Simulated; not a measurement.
# BP (F-43m): Se_P, q = 0, part 2 of 2

Aim: the structure, spin and electronic states of Se_P in BP (F-43m) with charge 0. The model is a cell of 54 host atoms with 1 P taken out and 1 Se put in.

Plane-wave PAW DFT, r2SCAN; relaxation and single points of a defect supercell.

So far: Set-up; Relaxing the atoms, r2SCAN.

### Step 3. Levels and charges at this geometry

Level of this step: plane-wave PAW DFT, r2SCAN; single point of a neutral defect supercell on the structure relaxed with r2SCAN; PAW set soft_1.

This run also reports how far each state near the gap is spread, and the spin density at the nuclei.

Contents of q0_M1.point/input.yaml:

```yaml
crystal:
  checkpoint: "../q0_M1.relax.run"
  host: checkpoint
basis:
  ecutwfc: 500
  xc_grid: 2
hamiltonian:
  xc: r2scan
  pseudopotentials: { kind: paw, paw: { folder: soft_1 } }
kpoints:
  mp_grid: { grid: [2, 2, 2], shift: [0.5, 0.5, 0.5] }
magnetization:
  spin_polarized: true
  initial_magnetization: 1
  spin_locking: { lock_magnetization: hard }
scf:
  occupations: { method: fixed }
  max_iter: 60
output:
  forces: true
  eigenvalues: true
  charged_corrections:
    epsilon: 9.31
    static_epsilon: 9.42
    defect_position: [0.25, 0.583333, 0.583333]
  eigenstates: { localisation: true }
  populations: true
  efg: {}
  band_densities: [{ bands: [v1, v1] }, { bands: [c1, c1] }]
  write_density: true
  write_potential: true
  volumetric_format: npy
checkpoint:
  read: "../q0_M1.relax.run"
  write: "../q0_M1.point.run"
  compress: false
  write_wavefunctions: false
  write_every: 100000
```

The run is started by

```bash
> dft run input.yaml --threads 4 --pin off --max-ram 7536MiB --backend cpu --events-out ev --progress --plain --runs-dir out
```

Numbers of over 12 decimals in the logs are rounded to 6 here.

The log of the run:

```text
[...]
crystal.checkpoint: the structure is that of <dir>, a `relax` run, at its step 5: its result, under r2scan at a charge of 0 e; 54 atoms read, 0 with a starting moment; crystal.structure_sha256 for this input is
[...]
Crystal: 54 atoms, lattice volume = 630.129 Å³
Basis set: ecut = 500 eV, 16049 PW (Γ), exchange–correlation on 144×144×144 points (8 copies of the dense FFT grid, shifted against one another)
Bands: 168, of which v1, the nominal top of the filled ones, is band 114 counted from 1 (113 counted from 0)
Symmetry: 1 space group operations
[...]
k-points: 4 of 8 (time reversal used)
[...]
Stability of the state it starts from, as read at its close in the collinear treatment: not read, because the mixer in use, unlike msr1, does not test its closes by its own steps (another_mixer); its run was given moments
Starting moments: Σ|m| = 1 μB on 54 of 54 sites; this step starts from the density that it was given
[...]
SCF iter   1: F=—  HF=-29466.923928 eV  |F-HF|=—  |Δ(HF+E_count)|=         —  Δρ=7.52e-7 (↑7.52e-7 ↓7.39e-7)  dr2=9.77e-9  dr2_τ=4.03e-11  dr2_m=1.59e-11  M=1.000 μB ∫|m|=1.019 μB  β_m=1.20  ethr=1.36e-11  ⟨swp⟩=3.0  Hψ=3178  notcnv=0
[...]
SCF iter   2: F=-29466.923928 eV  HF=-29466.923928 eV  |F-HF|=4.31e-9  |Δ(HF+E_count)|=   3.97e-9  Δρ=5.89e-7 (↑5.85e-7 ↓5.89e-7)  dr2=5.91e-9  dr2_τ=2.37e-11  dr2_m=1.45e-12  M=1.000 μB ∫|m|=1.019 μB  ethr=4.30e-12  ⟨swp⟩=7.5  Hψ=6204  notcnv=0
SCF 1 converged in 2 iterations: F = -29466.923928 eV  dr2 = 5.91e-9
[...]
this state was not tested for a lower state beside it, because the mixer in use, unlike msr1, does not test its closes by its own steps (another_mixer; see scf.mixing.algorithm and scf.lower_state_search)
SCF converged after 2 iterations
Magnetization: 1.0000 μB (114.0000 up, 113.0000 down)
Absolute magnetization: 1.0197 μB (∫|ρ↑−ρ↓|, with the PAW one-centre terms)
[...]
Per-site moments (μB) at R_I (Å): [(0.00418851, 0.808811), (0.00413374, 0.809661), (0.00571509, 0.809027), [... 51 left out ...]
Free energy (F): -29466.923928 eV
[...]
Internal energy: -29466.923928 eV  (E = F + TS)
E sigma→0 (E₀):  -29466.923928 eV
Fermi energy:    10.986964 (↑ 10.986964, ↓ 9.097865) eV
[...]
--- Forces (eV/Å), atoms counted from 1 ---
  atom   1  B     -0.00102584    -0.00062962     0.00034284
  atom   2  P     -0.00176668    -0.00148436     0.00246873
  [... 1 atom left out ...]
  atom   4  P      0.00387294     0.00195886     0.00646987
  [... 3 atoms left out ...]
  atom   8  P     -0.00280185     0.00361905     0.00140536
  [... 1 atom left out ...]
  atom  10  Se     0.00196913     0.00801005    -0.01620953
  [... 3 atoms left out ...]
  atom  14  P      0.00034253    -0.00310444     0.00629181
  [... 2 atoms left out ...]
  atom  17  B     -0.00186300    -0.00160248    -0.00252926
  [... 4 atoms left out ...]
  atom  22  P      0.00216101     0.00064735    -0.00238905
  [... 3 atoms left out ...]
  atom  26  P     -0.00477601     0.00067337     0.00112217
  [... 2 atoms left out ...]
  atom  29  B     -0.00020374    -0.00121610    -0.00397986
  [... 3 atoms left out ...]
  atom  33  B     -0.00397275    -0.00619985     0.00009029
  [... 1 atom left out ...]
  atom  35  B      0.00119591     0.00193835     0.00344873
  [... 19 atoms left out ...]
  max |Σ_I F_I| component: 5.44e-3 eV/Å
--- PAW observables at the nuclei: V_zz in 10²¹ V/m², potentials from the cell's mean, atoms counted from 1 ---
  [... 6 lines on atoms farther from the defect left out ...]
  atom   4  P  V_zz =    +0.903972   η = 0.2043   by run symmetry: allowed
            electrostatic potential = -1495.245414 V   contact ρ = 16084.021397 e/Å³   contact ρ_s (e/Å³): all electrons +0.110647, valence +0.109783
  [... 6 lines on atoms farther from the defect left out ...]
  atom   8  P  V_zz =    +0.905309   η = 0.2020   by run symmetry: allowed
[...]
atom  10  Se V_zz =    +0.405050   η = 0.0210   by run symmetry: allowed
[...]
atom  14  P  V_zz =    +0.642079   η = 0.7094   by run symmetry: allowed
[...]
atom  17  B  V_zz =    +1.436808   η = 0.0670   by run symmetry: allowed
[...]
atom  22  P  V_zz =    +0.643081   η = 0.7078   by run symmetry: allowed
[...]
atom  26  P  V_zz =    +0.644384   η = 0.7054   by run symmetry: allowed
[...]
atom  29  B  V_zz =    +1.437140   η = 0.0668   by run symmetry: allowed
[...]
atom  33  B  V_zz =    +1.434322   η = 0.0676   by run symmetry: allowed
[...]
atom  35  B  V_zz =    +1.481537   η = 0.0005   by run symmetry: allowed
[...]
--- Band table (eV; the first three rows and the last of 8) ---
[...]
[... further k-points left out ...]
--- Löwdin populations: 54 sites ---
  site symbol       q [e]    m [muB]
     0      B      3.6410     0.0123
     1      P      4.2995     0.0127
  [... 1 atom left out ...]
     3      P      4.3003     0.0120
  [... 3 atoms left out ...]
     7      P      4.3001     0.0120
  [... 1 atom left out ...]
     9     Se     15.2387     0.0258
  [... 3 atoms left out ...]
    13      P      4.2956     0.0124
  [... 2 atoms left out ...]
    16      B      3.5842     0.0431
  [... 4 atoms left out ...]
    21      P      4.2958     0.0124
  [... 3 atoms left out ...]
    25      P      4.2956     0.0124
  [... 2 atoms left out ...]
    28      B      3.5840     0.0431
  [... 3 atoms left out ...]
    32      B      3.5846     0.0428
  [... 1 atom left out ...]
    34      B      3.5810     0.0281
  [... 19 atoms left out ...]
  spilling = 0.008358 (of n_electrons = 227.000000)
--- Band densities, each state counted as filled ---
  window                                       electrons  max residual (eV)  cut levels
  bands: [v1, v1]                    1.000000 + 1.000000             1.9e-5           0
  bands: [c1, c1]                    1.000000 + 1.000000             2.7e-5           2
```

Wall time 54 s (4 threads of Arm Neoverse V2, shared host); peak memory 3.1 GiB; 3.5 min of CPU time.

From eigenstates.tsv, first k-point; energies on the run's zero. The participation number counts the atoms that a state is spread over, of 54; bands count from 0.

```
spin  band  energy (eV)  occupation  participation  largest share on  share
down   107        7.795        1.00           46.6               B13   0.03
down   108        8.142        1.00           53.0               B15   0.02
down   109        8.142        1.00           53.0               B11   0.02
down   110        8.345        1.00           52.2                B9   0.03
down   111        9.098        1.00           52.7                B9   0.02
down   112        9.098        1.00           52.7                B9   0.02
down   113       11.013        0.00           43.8               B17   0.05
down   114       11.182        0.00           53.0              Se10   0.03
down   115       11.183        0.00           53.0              Se10   0.03
down   116       11.396        0.00           44.4              Se10   0.06
down   117       11.526        0.00           50.6               B29   0.03
  up   108        8.129        1.00           53.0               B15   0.02
  up   109        8.130        1.00           53.0               B11   0.02
  up   110        8.321        1.00           52.1                B9   0.03
  up   111        9.085        1.00           52.7                B9   0.02
  up   112        9.085        1.00           52.7                B9   0.02
  up   113       10.921        1.00           41.1              Se10   0.05
  up   114       11.137        0.00           52.6              Se10   0.03
  up   115       11.138        0.00           52.7              Se10   0.03
  up   116       11.333        0.00           44.7              Se10   0.06
  up   117       11.479        0.00           50.1               B29   0.03
  up   118       11.480        0.00           50.1               B33   0.04
```

Under r2SCAN at the first k-point of a 2×2×2 shifted mesh, the highest filled state is spin up, spread over 41 of 54 atoms, and the lowest empty one, 0.09 eV above it, is spin down, spread over 44 of 54 atoms.

Löwdin populations of the atoms near the centre, and their excess over far atoms of the same element, which can also hold differences between inequivalent host sites (the log counts sites from 0):

```
atom  distance from the centre (Å)  electrons  excess
Se10                          0.01     15.239       -
 B33                          2.07      3.585  -0.056
 B35                          2.07      3.581  -0.060
 B29                          2.08      3.584  -0.057
 B17                          2.08      3.584  -0.057
  P8                          3.22      4.300   0.001
 P26                          3.22      4.296  -0.004
 P14                          3.22      4.296  -0.004
```

The atoms' spheres hold 0.29 of the 1 μB, none over 0.02 μB.

Contact couplings A = (2/3) μ0 ge μB gN μN ρs / (2S h), for each element's most abundant magnetic isotope:

```
atom  isotope  distance from the centre (Å)  contact spin density (e/Å³)  A (MHz)
Se10     77Se                          0.01                         3.80    481.8
 P36      31P                          5.55                        0.209     56.1
 P38      31P                          5.55                        0.185     49.6
  B9      11B                          5.89                        0.180     38.3
 P50      31P                          4.54                        0.142     38.2
 P20      31P                          4.53                        0.142     38.2
 P42      31P                          4.54                        0.142     38.2
 P54      31P                          4.55                        0.131     35.2
 P24      31P                          4.54                        0.131     35.2
 P32      31P                          4.54                        0.131     35.2
```

Spin density in the ac plane at fractional y = 0.583, through the centre, with atoms of P and Se within 0.45 Å of it.

Ten even steps from '0' (-0.17 × 1e-2 e/Å³) to '9' (1.43 × 1e-2 e/Å³), each cell a mean:
```
111111111111111111122111111
111122111111122111111122111
322234311111123311111124212
443334421111123321111123211
344323310122212211111122201
354322210122211111122111110
354211111112221111222111111
243112221111111112221111111
121123232110011111111111111
111146003211222111111122111
211249623212235312211134311
222236852112234311222123311
222222321122333211222222211
222221111344432211232211111
222222112455443211233211111
122122111233334211222111111
111111111111012211111101111
111122111111111111111111111
111224311111223311111123211
111223321111223321221122210
122222221111122211222212111
222221111112211112343221111
233322111222211112454321111
222222211221111112343221111
```
Columns run along a (9.6 Å), rows up along c (9.6 Å). Atoms in or near the plane, at fractional coordinates: P at (0.25, 0.25), Se at (0.25, 0.58), P at (0.25, 0.92), P at (0.59, 0.25), P at (0.59, 0.58), P at (0.58, 0.92), P at (0.92, 0.25), P at (0.91, 0.58), P at (0.91, 0.92).

Electrostatic potential energy in the ac plane at fractional y = 0.583, through the centre, with atoms of P and Se within 0.45 Å of it. With pseudopotentials it is smooth inside the atoms' cores, unlike the true potential.

Ten even steps from '_' (-40 eV) to '@' (11 eV), each cell a mean:
```
%%%%%%%%++____::**%%%%%%%%++..__::**%%%%%%%%++____::**
##@@@@@@**______::##@@@@@@**..____::##@@@@@@**..____..
++%%@@@@%%==______++%%@@@@%%==______++%%@@@@%%==______
**%%@@@@@@%%++----**%%@@@@@@%%++::::**%%@@@@@@%%++----
%%@@@@@@@@@@@@%%##%%@@@@@@@@@@@@%%##%%@@@@@@@@@@@@%%##
%%@@@@@@@@@@@@@@%%%%@@@@@@@@@@@@@@%%%%@@@@@@@@@@@@@@%%
##%%@@@@%%%%%%@@%%####%%@@@@%%@@@@%%####@@@@@@%%@@@@%%
####%%%%**++**##%%####%%%%##++++##%%####%%%%##++++##%%
%%%%%%%%++##%%****%%%%%%%%++..__::**%%%%%%%%++..__::**
##@@@@%%**##@@@@****@@@@@@**..____::##@@@@@@**..____::
++%%@@@@%%**%%@@##++%%@@@@%%==______==%%@@@@%%==______
**%%@@@@@@%%******++%%@@@@@@%%++::::++%%@@@@@@%%++::::
%%@@@@@@@@@@%%######%%@@@@@@@@@@%%##%%@@@@@@@@@@@@%%##
%%@@@@@@@@@@@@@@%%%%@@@@@@@@@@@@@@%%%%@@@@@@@@@@@@@@%%
####@@@@@@%%@@@@%%##%%@@@@@@%%@@@@%%####@@@@@@%%@@@@%%
####%%%%##++++##%%####%%%%##++++##%%####%%%%##++++##%%
%%%%%%%%++..__::**%%%%%%%%++..__::**%%%%%%%%++..__::**
##@@@@@@**______::##@@@@@@**..____::##@@@@@@**..____::
++%%@@@@%%==______++%%@@@@%%==______==%%@@@@%%==______
**%%@@@@@@%%++::::++%%@@@@@@%%++::::++%%@@@@@@%%++--::
%%@@@@@@@@@@@@%%##%%@@@@@@@@@@@@%%##%%@@@@@@@@@@@@%%##
%%@@@@@@@@@@@@@@%%%%@@@@@@@@@@@@@@%%%%@@@@@@@@@@@@@@%%
####@@@@@@%%@@@@%%####@@@@@@@@@@@@%%####@@@@@@%%@@@@%%
##**%%%%##==++##%%##**%%%%##++++##%%##**%%%%**++++##%%
```
Columns run along a (9.6 Å; values clipped at the 3rd and 97th percentile), rows up along c (9.6 Å). Atoms in or near the plane, at fractional coordinates: P at (0.25, 0.25), Se at (0.25, 0.58), P at (0.25, 0.92), P at (0.59, 0.25), P at (0.59, 0.58), P at (0.58, 0.92), P at (0.92, 0.25), P at (0.91, 0.58), P at (0.91, 0.92).

Valence density in the ac plane at fractional y = 0.583, through the centre, with atoms of P and Se within 0.45 Å of it. It is the smooth field of the valence electrons, not physical close to the nuclei.

Ten steps, logarithmic in the rise over the least value, from '0' (0 e/Å³) to '9' (35 e/Å³), each cell a mean:
```
111222122111222122111222122
111121002211121002111121002
110011111110011111110011111
110001122110001122110001122
110000112210000112110000112
110000011110000011110000011
111111111111110111111110111
111122221111111121111111121
111225752111222122111222122
110126995210121002211121012
110013896210011111110011111
110001344210001122110001122
110000122210000112110000112
110000011110000011110000011
111100111111100111111110111
111111111111111111111111111
111222122111222122111222122
111121012211122002211121002
110011111110011111110011111
110001122110001122110001122
110000112110000112210000112
110000011110000011110000011
111111111111100111111111111
111121121111111121111121121
```
Columns run along a (9.6 Å), rows up along c (9.6 Å). Atoms in or near the plane, at fractional coordinates: P at (0.25, 0.25), Se at (0.25, 0.58), P at (0.25, 0.92), P at (0.59, 0.25), P at (0.59, 0.58), P at (0.58, 0.92), P at (0.92, 0.25), P at (0.91, 0.58), P at (0.91, 0.92).

From the caveats of place-levels on the r2SCAN run of this state at a 2×2×2 shifted mesh, each cut to its opening words:

- charge 0 (1 μB): its alignment with the host at atomic sites is doubtful: the mean over the far sites moves by -0.0575 eV from their farther parts to their nearer, more than [...]
- charge 0 (1 μB): flagged: stability check not made

### Step 4. Results

* charge: 0
* total moment: 1.00 μB, locked in the input
* energy gained in the first finished relaxation of this state as set up: 1.64 eV, from the randomly displaced start
* largest displacement from the ideal sites: 0.11 Å
* neighbours of Se10: B 2.07, B 2.07, B 2.08, B 2.08, P 3.22, P 3.22, P 3.22, P 3.22, P 3.22, P 3.23, P 3.23, P 3.23, P 3.23, P 3.23 Å
* move of Se10 off its site: 0.00 Å
* highest filled state at the first k-point: spin up, spread over 41 of 54 atoms
* lowest empty state at the first k-point: 0.09 eV above it, spin down, spread over 44 of 54 atoms

**Reading.** At charge 0 the cell relaxes by 1.64 eV from its start (a figure that depends in part on that start) in its first finished relaxation; after the last one (r2SCAN) atoms stand up to 0.11 Å from the ideal sites; at the first k-point the highest filled state is spread over 41 of 54 atoms and the lowest empty one lies 0.09 eV above it. place-levels (r2SCAN) holds charge 0 at 1 μB, and puts (+1/0) at 1.38 eV and (0/−1) at 1.44 eV (with band filling) above the valence top, with a gap of 1.41 eV. The energy fell by 1.638 eV from the randomly displaced start; against the sites as typed, B17 ends farthest off, by 0.11 Å, once the mean shift is taken out. Under r2SCAN the spin or a carrier reads as spread out; as far as it is, those hyperfine couplings shrink as the cell grows and aren't those of a centre alone. What this leaves open: r2SCAN makes the gap too small and tends to spread out bound carriers.

[Logs are printed without paths, hosts, clocks, repeated set-up lines and the standing remarks that a program may print on its own settings, such as how far it seeks lower states.]

[Hosts, paths, dates, database ids (printed as entryN), source tags and the programs' standing remarks are cut or masked in the printed files.]

[A defect's name tells the site on which it was built; relaxed atoms can leave that site.]

[For some hosts the program warned that the k-mesh of the response run may be too coarse for force constants and the static dielectric constant; such warnings are not shown here.]
